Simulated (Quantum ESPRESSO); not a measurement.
# BP (F-43m): what a setting does to the phonons, part 2 of 3

Which settings are enough for the phonons of BP (F-43m)?

Quantum ESPRESSO 7.5; DFT LDA, scalar-relativistic, plane waves, PseudoDojo norm-conserving pseudopotentials.

So far. Step 30 (Zone-centre response, k mesh 12×12×12): The highest optical mode without the LO-TO term lies at 821.4 cm⁻¹, -0.3 from the run before. Step 32 (Linear response at Γ, k mesh 16×16×16): The highest optical mode without the LO-TO term lies at 821.4 cm⁻¹, +0.0 from the run before. The relaxed cell has a = 4.487 Å (conventional setting).

## 33. The series together: k divisions

No sum rule. Series, by row:

```
k divisions (longest)  mode 1 (cm⁻¹)  mode 2 (cm⁻¹)  mode 3 (cm⁻¹)  mode 4 (cm⁻¹)  mode 5 (cm⁻¹)  mode 6 (cm⁻¹)  mean ε∞  pressure (GPa)  CPU time (s)
                    2           0.66           0.66           0.66          966.6          966.6          966.6    32.33           15.68          45.5
                    3           0.32           0.32           0.32          866.1          866.1          866.1    18.41            3.62          44.9
                    4          -0.52          -0.52          -0.52          836.9          836.9          836.9    13.67             1.1            70
                    6           -0.6           -0.6           -0.6          823.5          823.5          823.5    10.35            0.12         118.9
                    8          -0.41          -0.41          -0.41          821.6          821.6          821.6     9.46            0.01         220.6
                   12          -0.52          -0.52          -0.52          821.4          821.4          821.4    9.159           -0.01         463.6
                   16           -0.6           -0.6           -0.6          821.4          821.4          821.4    9.139           -0.01         924.7
```

Shifts of the modes along the series. Frequency less that of the tightest run, optical mode 1 against k divisions:

```
k divisions  frequency less that of the tightest run, optical mode 1 (cm⁻¹)
       2.00                                                             145
       3.00                                                            44.7
       4.00                                                            15.6
       6.00                                                            2.11
       8.00                                                             0.3
      12.00                                                               0
      16.00                                                               0
```

The loosest runs are far off; in its optical modes the run next to the reference lies 0.00 cm⁻¹ from it.

## 34. Ground state, ecutrho 304 Ry

File scf.in:

```
&CONTROL
  calculation = 'scf'
  prefix      = 'x'
  outdir      = './tmp'
  pseudo_dir  = './pseudo'
  tprnfor     = .true.
  tstress     = .true.
/
&SYSTEM
  ibrav       = 2
  celldm(1)   = 8.47884898
  nat         = 2
  ntyp        = 2
  ecutwfc     = 76.0
  occupations = 'fixed'
  nbnd        = 6
/
&ELECTRONS
  conv_thr         = 1.0d-12
  mixing_beta      = 0.7
  electron_maxstep = 100
/
ATOMIC_SPECIES
 B      10.8100  B.upf
 P      30.9738  P.upf
ATOMIC_POSITIONS crystal
 B      0.000000000   0.000000000   0.000000000
 P      0.250000000   0.250000000   0.250000000
K_POINTS automatic
 12 12 12 0 0 0
```

Launch:

```
$ OMP_NUM_THREADS=1 mpirun -n 4 pw.x -nk 4 -in scf.in > scf.out
```

The job ended after 8.9 s (4 MPI ranks of Arm Neoverse N1, shared host).

## 35. Zone-centre response, ecutrho 304 Ry

The density cutoff sets the real-space grid. Four times the wave cutoff is exact for the density of norm-conserving files; finer grids help exchange and correlation, core corrections and augmentation charges.

It starts from a fresh copy of the ground state of step 34.

File ph.in:

```
phonons
&INPUTPH
  prefix = 'x'
  outdir = './tmp'
  fildyn = 's.dyn'
  tr2_ph = 1.0d-18
  epsil  = .true.
/
0.000000000000 0.000000000000 0.000000000000
```

Launch:

```
$ OMP_NUM_THREADS=1 mpirun -n 4 ph.x -nk 4 -in ph.in > ph.out
```

It took 1.7 min on 4 MPI ranks; 7 min of CPU time.

The highest optical mode without the LO-TO term lies at 821.4 cm⁻¹.

## 36. Self-consistent run for the response, ecutrho 456 Ry

Changes to scf.in since step 34:

```diff
@@ -14,2 +14,3 @@
   ecutwfc     = 76.0
+  ecutrho     = 456.0
   occupations = 'fixed'
```

Launch:

```
$ OMP_NUM_THREADS=1 mpirun -n 4 pw.x -nk 4 -in scf.in > scf.out
```

Run time: 8.8 s. Hardware: 4 MPI ranks.

## 37. Linear response at Γ, ecutrho 456 Ry

It starts from a fresh copy of the ground state of step 36.

ph.in is that of step 35.

Launch:

```
$ OMP_NUM_THREADS=1 mpirun -n 4 ph.x -nk 4 -in ph.in > ph.out
```

Wall time 1.8 min (4 MPI ranks).

The highest optical mode without the LO-TO term lies at 821.4 cm⁻¹, +0.0 from the run before.

## 38. Ground state, ecutrho 608 Ry

Changes to scf.in since step 36:

```diff
@@ -14,3 +14,3 @@
   ecutwfc     = 76.0
-  ecutrho     = 456.0
+  ecutrho     = 608.0
   occupations = 'fixed'
```

Launch:

```
$ OMP_NUM_THREADS=1 mpirun -n 4 pw.x -nk 4 -in scf.in > scf.out
```

Run time: 9.7 s. Hardware: 4 MPI ranks; 37 s of CPU time.

## 39. Linear response at Γ, ecutrho 608 Ry

It starts from a fresh copy of the ground state of step 38.

ph.in is that of step 37.

Launch:

```
$ OMP_NUM_THREADS=1 mpirun -n 4 ph.x -nk 4 -in ph.in > ph.out
```

Elapsed: 2 min, on 4 MPI ranks; 7.7 min of CPU time.

The highest optical mode without the LO-TO term lies at 821.4 cm⁻¹, +0.0 from the run before.

## 40. Self-consistent run for the response, ecutrho 760 Ry

Changes to scf.in since step 38:

```diff
@@ -14,3 +14,3 @@
   ecutwfc     = 76.0
-  ecutrho     = 608.0
+  ecutrho     = 760.0
   occupations = 'fixed'
```

Launch:

```
$ OMP_NUM_THREADS=1 mpirun -n 4 pw.x -nk 4 -in scf.in > scf.out
```

Wall time 10 s (4 MPI ranks); 38 s of CPU time.

## 41. Linear response at Γ, ecutrho 760 Ry

It starts from a fresh copy of the ground state of step 40.

ph.in is that of step 39.

Launch:

```
$ OMP_NUM_THREADS=1 mpirun -n 4 ph.x -nk 4 -in ph.in > ph.out
```

It took 2.1 min on 4 MPI ranks.

The highest optical mode without the LO-TO term lies at 821.4 cm⁻¹, +0.0 from the run before.

## 42. Ground state, ecutrho 912 Ry

Changes to scf.in since step 40:

```diff
@@ -14,3 +14,3 @@
   ecutwfc     = 76.0
-  ecutrho     = 760.0
+  ecutrho     = 912.0
   occupations = 'fixed'
```

Launch:

```
$ OMP_NUM_THREADS=1 mpirun -n 4 pw.x -nk 4 -in scf.in > scf.out
```

It took 9.8 s on 4 MPI ranks; 38 s of CPU time.

## 43. Zone-centre response, ecutrho 912 Ry

It starts from a fresh copy of the ground state of step 42.

ph.in is that of step 41.

Launch:

```
$ OMP_NUM_THREADS=1 mpirun -n 4 ph.x -nk 4 -in ph.in > ph.out
```

The job ended after 2.1 min (4 MPI ranks; 8.2 min of CPU time).

The highest optical mode without the LO-TO term lies at 821.4 cm⁻¹, +0.0 from the run before.

## 44. The series together: ecutrho/ecutwfc

No sum rule. Series, by row:

```
ecutrho/ecutwfc  mode 1 (cm⁻¹)  mode 2 (cm⁻¹)  mode 3 (cm⁻¹)  mode 4 (cm⁻¹)  mode 5 (cm⁻¹)  mode 6 (cm⁻¹)  mean ε∞  pressure (GPa)  CPU time (s)
              4          -0.52          -0.52          -0.52          821.4          821.4          821.4    9.159           -0.01           454
              6          -0.52          -0.52          -0.52          821.4          821.4          821.4    9.159           -0.01         474.5
              8          -0.52          -0.52          -0.52          821.4          821.4          821.4    9.159           -0.01         495.9
             10          -0.52          -0.52          -0.52          821.4          821.4          821.4    9.159           -0.01         527.6
             12          -0.52          -0.52          -0.52          821.4          821.4          821.4    9.159           -0.01         528.7
```

Shifts of the modes along the series. The frequency less that of the tightest run, optical mode 1 stays at 0 cm⁻¹ for ecutrho/ecutwfc from 4 to 12.

The optical modes lie up to 0.0 cm⁻¹ from the reference run of the series, and 0.00 cm⁻¹ in the run next to it. These are the frequencies of ph.x before the sum rule.

## 45. Self-consistent run for the response, conv_thr 0.0001 Ry

Changes to scf.in since step 42:

```diff
@@ -14,3 +14,2 @@
   ecutwfc     = 76.0
-  ecutrho     = 912.0
   occupations = 'fixed'
@@ -19,3 +18,3 @@
 &ELECTRONS
-  conv_thr         = 1.0d-12
+  conv_thr         = 1.0d-04
   mixing_beta      = 0.7
```

Launch:

```
$ OMP_NUM_THREADS=1 mpirun -n 4 pw.x -nk 4 -in scf.in > scf.out
```

The job ended after 5.9 s (4 MPI ranks; 22 s of CPU time).

## 46. Linear response at Γ, conv_thr 0.0001 Ry

A loose ground state leaves noise in the wavefunctions that the response inherits.

It starts from a fresh copy of the ground state of step 45.

ph.in is that of step 43.

Launch:

```
$ OMP_NUM_THREADS=1 mpirun -n 4 ph.x -nk 4 -in ph.in > ph.out
```

Wall time 1.9 min (4 MPI ranks); 7.2 min of CPU time.

## 47. Self-consistent run for the response, conv_thr 1e-06 Ry

Changes to scf.in since step 45:

```diff
@@ -18,3 +18,3 @@
 &ELECTRONS
-  conv_thr         = 1.0d-04
+  conv_thr         = 1.0d-06
   mixing_beta      = 0.7
```

Launch:

```
$ OMP_NUM_THREADS=1 mpirun -n 4 pw.x -nk 4 -in scf.in > scf.out
```

It took 6.5 s on 4 MPI ranks; 24 s of CPU time.

## 48. Linear response at Γ, conv_thr 1e-06 Ry

It starts from a fresh copy of the ground state of step 47.

ph.in is that of step 46.

Launch:

```
$ OMP_NUM_THREADS=1 mpirun -n 4 ph.x -nk 4 -in ph.in > ph.out
```

It took 1.9 min on 4 MPI ranks.

## 49. Self-consistent run for the response, conv_thr 1e-08 Ry

Changes to scf.in since step 47:

```diff
@@ -18,3 +18,3 @@
 &ELECTRONS
-  conv_thr         = 1.0d-06
+  conv_thr         = 1.0d-08
   mixing_beta      = 0.7
```

Launch:

```
$ OMP_NUM_THREADS=1 mpirun -n 4 pw.x -nk 4 -in scf.in > scf.out
```

It took 7.1 s on 4 MPI ranks.

## 50. Linear response at Γ, conv_thr 1e-08 Ry

It starts from a fresh copy of the ground state of step 49.

ph.in is that of step 48.

Launch:

```
$ OMP_NUM_THREADS=1 mpirun -n 4 ph.x -nk 4 -in ph.in > ph.out
```

Run time: 1.9 min. Hardware: 4 MPI ranks; 7.2 min of CPU time.

## 51. Ground state, conv_thr 1e-10 Ry

Changes to scf.in since step 49:

```diff
@@ -18,3 +18,3 @@
 &ELECTRONS
-  conv_thr         = 1.0d-08
+  conv_thr         = 1.0d-10
   mixing_beta      = 0.7
```

Launch:

```
$ OMP_NUM_THREADS=1 mpirun -n 4 pw.x -nk 4 -in scf.in > scf.out
```

Elapsed: 8.9 s, on 4 MPI ranks.

## 52. Zone-centre response, conv_thr 1e-10 Ry

It starts from a fresh copy of the ground state of step 51.

ph.in is that of step 50.

Launch:

```
$ OMP_NUM_THREADS=1 mpirun -n 4 ph.x -nk 4 -in ph.in > ph.out
```

The job ended after 1.8 min (4 MPI ranks; 7.2 min of CPU time).

The highest optical mode without the LO-TO term lies at 821.4 cm⁻¹, -0.0 from the run before; 21 response iterations.

## 53. Self-consistent run for the response, conv_thr 1e-12 Ry

Changes to scf.in since step 51:

```diff
@@ -18,3 +18,3 @@
 &ELECTRONS
-  conv_thr         = 1.0d-10
+  conv_thr         = 1.0d-12
   mixing_beta      = 0.7
```

Launch:

```
$ OMP_NUM_THREADS=1 mpirun -n 4 pw.x -nk 4 -in scf.in > scf.out
```

The job ended after 9 s (4 MPI ranks).

## 54. Linear response at Γ, conv_thr 1e-12 Ry

It starts from a fresh copy of the ground state of step 53.

ph.in is that of step 52.

Launch:

```
$ OMP_NUM_THREADS=1 mpirun -n 4 ph.x -nk 4 -in ph.in > ph.out
```

The job ended after 1.8 min (4 MPI ranks).

The highest optical mode without the LO-TO term lies at 821.4 cm⁻¹, +0.0 from the run before; 21 response iterations.

## 55. The series together: conv_thr

No sum rule. Series, by row:

```
conv_thr (Ry)  mode 1 (cm⁻¹)  mode 2 (cm⁻¹)  mode 3 (cm⁻¹)  mode 4 (cm⁻¹)  mode 5 (cm⁻¹)  mode 6 (cm⁻¹)  mean ε∞  pressure (GPa)  CPU time (s)
      1.00e-4         -21.63         -21.63         -21.63            820            820            820    9.169            0.05         453.6
      1.00e-6            3.3            3.3            3.3          821.3          821.3          821.3    9.158            0.01         456.5
      1.00e-8           3.37           3.37           3.37          821.4          821.4          821.4    9.159           -0.01         458.2
     1.00e-10          -1.06          -1.06          -1.06          821.4          821.4          821.4    9.159           -0.01         463.1
     1.00e-12          -0.52          -0.52          -0.52          821.4          821.4          821.4    9.159           -0.01           463
```

Shifts of the modes along the series. The frequency less that of the tightest run, optical mode 1 by log10 conv_thr:

```
log10 conv_thr  frequency less that of the tightest run, optical mode 1 (cm⁻¹)
        -12.00                                                               0
        -10.00                                                               0
         -8.00                                                            0.04
         -6.00                                                           -0.06
         -4.00                                                           -1.33
```

The optical modes lie up to 1.3 cm⁻¹ from the reference run of the series, and 0.00 cm⁻¹ in the run next to it. These are the frequencies of ph.x before the sum rule.

## 56. Linear response at Γ, tr2_ph 1e-08

tr2_ph bounds the squared change of the induced potential; errors in the frequencies go with its root.

It starts from a fresh copy of the ground state of step 53.

Changes to ph.in since step 54:

```diff
@@ -5,3 +5,3 @@
   fildyn = 's.dyn'
-  tr2_ph = 1.0d-18
+  tr2_ph = 1.0d-08
   epsil  = .true.
```

The job ended after 36 s (4 MPI ranks; 2.3 min of CPU time).

## 57. Zone-centre response, tr2_ph 1e-10

It starts from a fresh copy of the ground state of step 53.

Changes to ph.in since step 56:

```diff
@@ -5,3 +5,3 @@
   fildyn = 's.dyn'
-  tr2_ph = 1.0d-08
+  tr2_ph = 1.0d-10
   epsil  = .true.
```

Elapsed: 51 s, on 4 MPI ranks.

## 58. Linear response at Γ, tr2_ph 1e-12

It starts from a fresh copy of the ground state of step 53.

Changes to ph.in since step 57:

```diff
@@ -5,3 +5,3 @@
   fildyn = 's.dyn'
-  tr2_ph = 1.0d-10
+  tr2_ph = 1.0d-12
   epsil  = .true.
```

The job ended after 67 s (4 MPI ranks).

## 59. Linear response at Γ, tr2_ph 1e-14

It starts from a fresh copy of the ground state of step 53.

Changes to ph.in since step 58:

```diff
@@ -5,3 +5,3 @@
   fildyn = 's.dyn'
-  tr2_ph = 1.0d-12
+  tr2_ph = 1.0d-14
   epsil  = .true.
```

Wall time 81 s (4 MPI ranks).

## 60. Zone-centre response, tr2_ph 1e-16

It starts from a fresh copy of the ground state of step 53.

Changes to ph.in since step 59:

```diff
@@ -5,3 +5,3 @@
   fildyn = 's.dyn'
-  tr2_ph = 1.0d-14
+  tr2_ph = 1.0d-16
   epsil  = .true.
```

Elapsed: 91 s, on 4 MPI ranks.

The highest optical mode without the LO-TO term lies at 821.4 cm⁻¹, +0.0 from the run before; 18 response iterations.

## 61. Zone-centre response, tr2_ph 1e-18

It starts from a fresh copy of the ground state of step 53.

Changes to ph.in since step 60:

```diff
@@ -5,3 +5,3 @@
   fildyn = 's.dyn'
-  tr2_ph = 1.0d-16
+  tr2_ph = 1.0d-18
   epsil  = .true.
```

It took 1.8 min on 4 MPI ranks; 7.2 min of CPU time.

The highest optical mode without the LO-TO term lies at 821.4 cm⁻¹, +0.0 from the run before; 21 response iterations.

## 62. Linear response at Γ, tr2_ph 1e-20

It starts from a fresh copy of the ground state of step 53.

Changes to ph.in since step 61:

```diff
@@ -5,3 +5,3 @@
   fildyn = 's.dyn'
-  tr2_ph = 1.0d-18
+  tr2_ph = 1.0d-20
   epsil  = .true.
```

It took 2 min on 4 MPI ranks; 8 min of CPU time.

The highest optical mode without the LO-TO term lies at 821.4 cm⁻¹, +0.0 from the run before; 24 response iterations.

## 63. The series together: tr2_ph

No sum rule. Series, by row:

```
  tr2_ph  mode 1 (cm⁻¹)  mode 2 (cm⁻¹)  mode 3 (cm⁻¹)  mode 4 (cm⁻¹)  mode 5 (cm⁻¹)  mode 6 (cm⁻¹)  mean ε∞  pressure (GPa)  CPU time (s)
 1.00e-8            -57            -57            -57          831.4          831.4          831.4    9.159           -0.01         173.5
1.00e-10         -118.9         -118.9         -118.9          816.2          816.2          816.2    9.171           -0.01         230.7
1.00e-12          16.71          16.71          16.71          820.9          820.9          820.9    9.159           -0.01         288.9
1.00e-14           5.47           5.47           5.47          821.3          821.3          821.3    9.159           -0.01           344
1.00e-16           1.17           1.17           1.17          821.4          821.4          821.4    9.159           -0.01         397.5
1.00e-18          -0.52          -0.52          -0.52          821.4          821.4          821.4    9.159           -0.01         465.3
1.00e-20          -0.52          -0.52          -0.52          821.4          821.4          821.4    9.159           -0.01         512.9
```

Shifts of the modes along the series. Frequency less that of the tightest run, optical mode 1 against log10 tr2_ph:

```
log10 tr2_ph  frequency less that of the tightest run, optical mode 1 (cm⁻¹)
      -20.00                                                               0
      -18.00                                                               0
      -16.00                                                               0
      -14.00                                                           -0.02
      -12.00                                                           -0.42
      -10.00                                                           -5.16
       -8.00                                                            10.1
```

The optical modes lie up to 10.0 cm⁻¹ from the reference run of the series, and 0.00 cm⁻¹ in the run next to it. These are the frequencies of ph.x before the sum rule.

(Continued in part 3 of 3.)

[Host names and launcher messages were left out of these logs when they were recorded.]

[Logs are printed without paths, hosts, clocks, repeated set-up lines and the standing remarks that a program may print on its own settings, such as how far it seeks lower states.]

[Hosts, paths, dates, database ids (printed as entryN), source tags and the programs' standing remarks are cut or masked in the printed files.]
